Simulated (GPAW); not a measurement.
# Mn2ZnAs2: optical spectrum from first principles, part 2 of 2

Aim: the dielectric function of Mn2ZnAs2, and the optical constants that follow from it.

GPAW 26.7.0; DFT, RPBE, plane-wave PAW (GPAW data sets), scalar-relativistic, RPA, optical limit.

So far. Step 2 (Ground state): There are states at the Fermi level within the smearing, so the occupations stay smeared and the carriers get a Drude term.

### 4. Dielectric function, RPA

Local fields let the induced charge screen the field inside the cell, which as a rule lowers ε, most along directions where the density is uneven.

This step: DFT, RPBE, plane-wave PAW (GPAW data sets), scalar-relativistic, RPA, optical limit (GPAW 26.7.0).

df.py reads:

```python
from gpaw.response.df import DielectricFunction

df = DielectricFunction('full.gpw', frequencies={'type': 'nonlinear', 'domega0': 0.03, 'omega2': 8},
                        ecut=50,
                        eta=0.1,
                        nbands=59,
                        rate=0.05,
                        txt='df.txt')
for direction in ['x', 'z']:
    df.get_dielectric_function(xc='RPA', direction=direction, filename=f'df_{direction}.csv')
```

The run is started by

```console
OMP_NUM_THREADS=1 python df.py
```

Numbers of over 12 decimals in the logs are rounded to 6 here.

The log of the run:

```text
Using integrator: PointIntegrator
NonLinearFrequencyDescriptor(from 0.000 to 106.549 eV, 546 points)
Nonperiodic BCs:  [False False False]
Using integrator: PointIntegrator
NonLinearFrequencyDescriptor(from 0.000 to 106.549 eV, 546 points)
Nonperiodic BCs:  [False False False]
Using integrator: PointIntegrator

Calculating chi0 body with:
    Ground state adapter containing:
    Number of spins: 2
    Number of kpoints: 864
    Number of irreducible kpoints: 100
    Number of completely occupied states: 21
    Number of partially occupied states: 32

    Linear response parametrization:
    q_c: [0.0, 0.0, 0.0]
    Number of frequency points: 546
    Planewave cutoff: 50.0
    Number of bands: 59
    Number of planewaves: 85
    Broadening (eta): 0.1

Integrating chi0 body.

Symmetries of q_c:
    Direct symmetries (Uq -> q): 12
    Indirect symmetries (TUq -> q): 0
In total 12 allowed symmetries.

100 groups of equivalent kpoints. 88.425926% reduction.

Integral kind: spectral function

Calculating chi0 optical extensions with:
    Ground state adapter containing:
    Number of spins: 2
    Number of kpoints: 864
    Number of irreducible kpoints: 100
    Number of completely occupied states: 21
    Number of partially occupied states: 32

    Linear response parametrization:
    Number of frequency points: 546
    Planewave cutoff: 50.0
    Number of bands: 59
    Number of planewaves: 85
    Broadening (eta): 0.1
Integrating chi0 head and wings.

Symmetries of q_c:
    Direct symmetries (Uq -> q): 12
    Indirect symmetries (TUq -> q): 0
In total 12 allowed symmetries.

100 groups of equivalent kpoints. 88.425926% reduction.

Integral kind: spectral function wings

Calculating drude chi0 with:
    Number of frequency points:546
    Plasma frequency decay rate: 0.05 eV

    Ground state adapter containing:
    Number of spins: 2
    Number of kpoints: 864
    Number of irreducible kpoints: 100
    Number of completely occupied states: 21
    Number of partially occupied states: 32

Symmetries of q_c:
    Direct symmetries (Uq -> q): 12
    Indirect symmetries (TUq -> q): 0
In total 12 allowed symmetries.

100 groups of equivalent kpoints. 88.425926% reduction.

Integral kind: intraband
Plasma frequency:
[[3.58-0.j 0.  +0.j 0.  +0.j]
 [0.  +0.j 3.58-0.j 0.  +0.j]
 [0.  +0.j 0.  +0.j 3.  +0.j]]
```

Run time: 3.3 min. Hardware: 1 thread of Arm Neoverse V2, shared host; peak memory 0.54 GiB.

Some rows of df_x.csv (energy; Re and Im without local fields; Re and Im with them):

```text
0.000000, 5264.576401, -0.000000, 5263.381896, -0.000000
0.555532, -22.682759, 44.101459, -24.298979, 43.990010
1.143969, -1.920313, 19.012801, -3.368351, 18.259710
1.768324, 2.752455, 13.846439, 1.689990, 12.589749
2.431988, 0.624510, 13.277394, 0.333099, 12.314848
3.138794, 3.310422, 12.415440, 3.030637, 10.720247
3.893091, 1.172334, 12.175043, 1.631568, 10.752611
4.699832, -3.038343, 9.276654, -2.308942, 8.972118
5.564682, -1.904183, 5.515218, -1.723553, 5.330802
6.494155, -2.994484, 5.116418, -2.736273, 5.056851
7.495775, -2.348327, 3.232118, -2.234409, 3.146210
8.578281, -1.615358, 2.159325, -1.570761, 1.962331
9.751884, -1.349534, 1.932692, -1.085788, 1.789937
11.028587, -0.944525, 1.331316, -0.784233, 1.241230
12.422601, -0.751765, 0.890953, -0.568879, 0.903222
13.950874, -0.385961, 0.603334, -0.254973, 0.642797
15.633783, -0.068758, 0.475192, -0.008461, 0.498938
17.496047, 0.064689, 0.384138, 0.155865, 0.409617
19.567954, 0.190913, 0.268089, 0.280982, 0.343845
```

Sum at mesh points, not converged in k. The Im ε by photon energy; read off at these points:

| photon energy (eV) | E ∥ x | E ∥ z |
| --- | --- | --- |
| 1 | 18.6 | 25.1 |
| 2 | 12.7 | 14.7 |
| 3 | 9.76 | 10.2 |
| 4 | 11.0 | 10.6 |
| 5 | 7.69 | 6.28 |
| 6 | 5.93 | 5.86 |
| 7 | 3.97 | 3.89 |
| 8 | 2.50 | 2.66 |
| 9 | 1.89 | 2.14 |
| 10 | 1.61 | 1.48 |
| 11 | 1.24 | 1.12 |
| 12 | 1.02 | 1.02 |
| 13 | 0.795 | 0.784 |
| 14 | 0.639 | 0.636 |
| 15 | 0.554 | 0.562 |
| 16 | 0.473 | 0.487 |
| 17 | 0.432 | 0.462 |
| 18 | 0.389 | 0.355 |
| 19 | 0.364 | 0.339 |

Values under 1 per cm are given as 1; sum at mesh points, not converged in k. The absorption coefficient by photon energy:

| photon energy (eV) | E ∥ x (1/cm) | E ∥ z (1/cm) |
| --- | --- | --- |
| 0.492 | 3.4e5 | 3.2e5 |
| 1.010 | 3.9e5 | 4.0e5 |
| 1.486 | 4.0e5 | 3.9e5 |
| 1.985 | 4.6e5 | 5.3e5 |
| 2.508 | 6.0e5 | 5.6e5 |
| 3.018 | 5.8e5 | 6.2e5 |
| 3.510 | 7.4e5 | 7.9e5 |
| 3.980 | 9.1e5 | 9.4e5 |
| 4.516 | 1.1e6 | 1.1e6 |
| 4.981 | 1.2e6 | 1.0e6 |
| 5.515 | 1.1e6 | 1.1e6 |
| 6.021 | 1.2e6 | 1.2e6 |
| 6.494 | 1.4e6 | 1.3e6 |
| 6.985 | 1.4e6 | 1.3e6 |
| 7.496 | 1.3e6 | 1.3e6 |
| 8.026 | 1.3e6 | 1.3e6 |
| 8.516 | 1.3e6 | 1.3e6 |
| 9.023 | 1.2e6 | 1.3e6 |
| 9.483 | 1.2e6 | 1.3e6 |
| 10.026 | 1.3e6 | 1.3e6 |
| 10.519 | 1.2e6 | 1.2e6 |
| 11.029 | 1.2e6 | 1.2e6 |
| 11.479 | 1.2e6 | 1.1e6 |
| 12.023 | 1.2e6 | 1.1e6 |
| 12.504 | 1.1e6 | 1.1e6 |
| 13.000 | 1.1e6 | 1.0e6 |
| 13.512 | 1.0e6 | 1.1e6 |
| 14.040 | 9.6e5 | 9.5e5 |
| 14.493 | 9.2e5 | 9.3e5 |
| 14.960 | 8.9e5 | 9.1e5 |
| 15.536 | 8.1e5 | 8.0e5 |
| 16.031 | 7.7e5 | 7.7e5 |
| 16.541 | 7.1e5 | 7.4e5 |
| 16.959 | 6.8e5 | 7.5e5 |
| 17.496 | 6.7e5 | 7.0e5 |
| 18.049 | 6.2e5 | 6.0e5 |
| 18.504 | 6.1e5 | 5.6e5 |
| 18.969 | 6.0e5 | 5.7e5 |
| 19.447 | 5.7e5 | 5.3e5 |

Sum at mesh points, not converged in k. Loss function −Im 1/ε at q → 0 against energy loss; read off at these points:

| energy loss (eV) | E ∥ x | E ∥ z |
| --- | --- | --- |
| 0.50 | 0.0142 | 0.0155 |
| 1.00 | 0.0438 | 0.0378 |
| 1.50 | 0.0755 | 0.0643 |
| 2.00 | 0.0759 | 0.0679 |
| 2.50 | 0.0880 | 0.0931 |
| 3.00 | 0.0940 | 0.0941 |
| 3.50 | 0.0946 | 0.0869 |
| 4.00 | 0.0907 | 0.0945 |
| 4.50 | 0.102 | 0.107 |
| 5.00 | 0.115 | 0.146 |
| 5.50 | 0.165 | 0.161 |
| 6.00 | 0.161 | 0.158 |
| 6.50 | 0.153 | 0.167 |
| 7.00 | 0.173 | 0.202 |
| 7.50 | 0.212 | 0.206 |
| 8.00 | 0.223 | 0.236 |
| 8.50 | 0.298 | 0.290 |
| 9.00 | 0.373 | 0.298 |
| 9.50 | 0.390 | 0.352 |
| 10.00 | 0.415 | 0.400 |
| 10.50 | 0.479 | 0.478 |
| 11.00 | 0.570 | 0.586 |
| 11.50 | 0.614 | 0.682 |
| 12.00 | 0.713 | 0.736 |
| 12.50 | 0.820 | 0.907 |
| 13.00 | 0.967 | 1.05 |
| 13.50 | 1.13 | 1.07 |
| 14.00 | 1.36 | 1.39 |
| 14.50 | 1.57 | 1.50 |
| 15.00 | 1.74 | 1.69 |
| 15.50 | 1.97 | 1.95 |
| 16.00 | 2.11 | 2.04 |
| 16.50 | 2.21 | 2.07 |
| 17.00 | 2.07 | 2.06 |
| 17.50 | 2.13 | 2.21 |
| 17.83 | 2.05 | 2.33 |
| 18.00 | 1.95 | 2.25 |
| 18.50 | 1.81 | 1.93 |
| 19.00 | 1.87 | 1.91 |
| 19.50 | 1.75 | 1.66 |

Sum at mesh points, not converged in k. Reflectivity at normal incidence against photon energy; read off at these points:

| photon energy (eV) | E ∥ x (%) | E ∥ z (%) |
| --- | --- | --- |
| 0.50 | 78.3 | 73.9 |
| 1.00 | 63.4 | 61.9 |
| 1.50 | 47.3 | 47.3 |
| 2.00 | 43.3 | 47.5 |
| 2.50 | 44.1 | 41.5 |
| 3.00 | 37.2 | 38.9 |
| 3.50 | 39.4 | 41.7 |
| 4.00 | 42.5 | 43.6 |
| 4.50 | 44.8 | 48.1 |
| 5.00 | 47.3 | 42.6 |
| 5.22 | 48.1 | 41.4 |
| 5.50 | 42.2 | 38.8 |
| 6.00 | 39.0 | 40.7 |
| 6.50 | 46.7 | 44.2 |
| 7.00 | 47.6 | 42.6 |
| 7.50 | 45.9 | 45.5 |
| 8.00 | 48.8 | 45.8 |
| 8.50 | 44.5 | 39.9 |
| 9.00 | 38.8 | 43.2 |
| 9.50 | 37.3 | 42.8 |
| 10.00 | 39.4 | 42.6 |
| 10.50 | 37.7 | 40.7 |
| 11.00 | 36.0 | 38.0 |
| 11.50 | 36.1 | 34.5 |
| 12.00 | 34.4 | 33.4 |
| 12.50 | 34.5 | 32.3 |
| 13.00 | 32.5 | 30.0 |
| 13.50 | 30.6 | 28.7 |
| 14.00 | 28.6 | 28.1 |
| 14.50 | 26.2 | 24.2 |
| 15.00 | 24.1 | 24.9 |
| 15.50 | 21.5 | 20.2 |
| 16.00 | 19.5 | 18.7 |
| 16.50 | 16.9 | 16.5 |
| 17.00 | 13.9 | 15.6 |
| 17.50 | 13.8 | 15.3 |
| 18.00 | 11.2 | 13.1 |
| 18.50 | 10.0 | 10.4 |
| 19.00 | 10.2 | 10.2 |
| 19.50 | 9.11 | 8.42 |

Sum at mesh points, not converged in k. The Im ε, E ∥ x by photon energy; read off at these points:

| photon energy (eV) | without local fields | with local fields |
| --- | --- | --- |
| 0.50 | 49.2 | 49.2 |
| 1.00 | 19.2 | 18.6 |
| 1.50 | 14.0 | 13.2 |
| 2.00 | 14.0 | 12.7 |
| 2.50 | 12.3 | 11.4 |
| 3.00 | 11.1 | 9.76 |
| 3.18 | 12.6 | 11.0 |
| 3.50 | 11.5 | 10.2 |
| 4.00 | 12.3 | 11.0 |
| 4.50 | 10.1 | 9.60 |
| 5.00 | 7.79 | 7.69 |
| 5.50 | 5.46 | 5.32 |
| 6.00 | 6.24 | 5.93 |
| 6.50 | 5.09 | 5.03 |
| 7.00 | 4.03 | 3.97 |
| 7.50 | 3.23 | 3.14 |
| 8.00 | 2.56 | 2.50 |
| 8.50 | 2.19 | 2.01 |
| 9.00 | 2.13 | 1.89 |
| 9.50 | 2.07 | 1.89 |
| 10.00 | 1.67 | 1.61 |
| 10.50 | 1.47 | 1.44 |
| 11.00 | 1.33 | 1.24 |
| 11.50 | 1.20 | 1.14 |
| 12.00 | 1.05 | 1.02 |
| 12.50 | 0.869 | 0.883 |
| 13.00 | 0.783 | 0.795 |
| 13.50 | 0.689 | 0.723 |
| 14.00 | 0.597 | 0.639 |
| 14.50 | 0.528 | 0.588 |
| 15.00 | 0.493 | 0.554 |
| 15.50 | 0.473 | 0.507 |
| 16.00 | 0.459 | 0.473 |
| 16.50 | 0.436 | 0.437 |
| 17.00 | 0.434 | 0.432 |
| 17.50 | 0.384 | 0.409 |
| 18.00 | 0.370 | 0.389 |
| 18.50 | 0.359 | 0.388 |
| 19.00 | 0.307 | 0.364 |
| 19.50 | 0.275 | 0.346 |

From ε follow the optical constants at some laser and lamp lines:

| wavelength (nm) | n x | k x | R (%) x | 1/α x | n z | k z | R (%) z | 1/α z |
| --- | --- | --- | --- | --- | --- | --- | --- | --- |
| 1064 | 2.77 | 3.291 | 55.8 | 26 nm | 2.82 | 3.429 | 57.2 | 25 nm |
| 633 | 2.78 | 2.307 | 43.3 | 22 nm | 2.87 | 2.652 | 47.8 | 19 nm |
| 532 | 2.76 | 2.434 | 45.0 | 17 nm | 2.53 | 2.441 | 45.0 | 17 nm |
| 450 | 2.40 | 1.931 | 37.2 | 19 nm | 2.64 | 2.087 | 40.0 | 17 nm |
| 405 | 2.61 | 1.918 | 37.5 | 17 nm | 2.54 | 2.017 | 38.8 | 16 nm |
| 308 | 2.39 | 2.279 | 42.7 | 11 nm | 2.27 | 2.321 | 43.5 | 11 nm |
| 248 | 1.64 | 2.342 | 47.3 | 8.4 nm | 1.52 | 2.060 | 42.6 | 9.6 nm |

In reflection the computed colour is faintly yellow-green: x = 0.322, y = 0.345, luminous reflectivity 44 %.

### 5. Summary of results

**Reading.** At this level (RPBE, RPA) Mn2ZnAs2 is a metal. The mesh is too coarse to trust the carriers' weight, the reflectivity or the colour to better than tens of per cent. In reflection the computed colour is faintly yellow-green: x = 0.322, y = 0.345, luminous reflectivity 44 %. The carriers' damping of 0.05 eV is typed, not computed; it shapes the response at the lowest energies. The magnetic state comes from one start and need not be the lowest. The curves end at 20 eV, about where the summed bands run out. In this version of GPAW the matrix elements of the optical limit are incomplete, which can lower ε − 1 by up to a tenth where first-row anions or d states rule, and shift it by more in d metals. GPAW's carrier term has the form −ωp²/(ω + i·rate)², which damps like twice the rate and fails at low energy, so the curves leave the lowest energies out. The sum runs over mesh points 0.16 Å⁻¹ apart with no interpolation, so peaks are partly noise of the mesh, and the Drude plasma energy, a sum over the Fermi surface, isn't converged.

[Machine, clock and banner lines and Python warnings are left out of the logs.]

[Logs are printed without paths, hosts, clocks, repeated set-up lines and the standing remarks that a program may print on its own settings, such as how far it seeks lower states.]

[Hosts, paths, dates, database ids (printed as entryN), source tags and the programs' standing remarks are cut or masked in the printed files.]
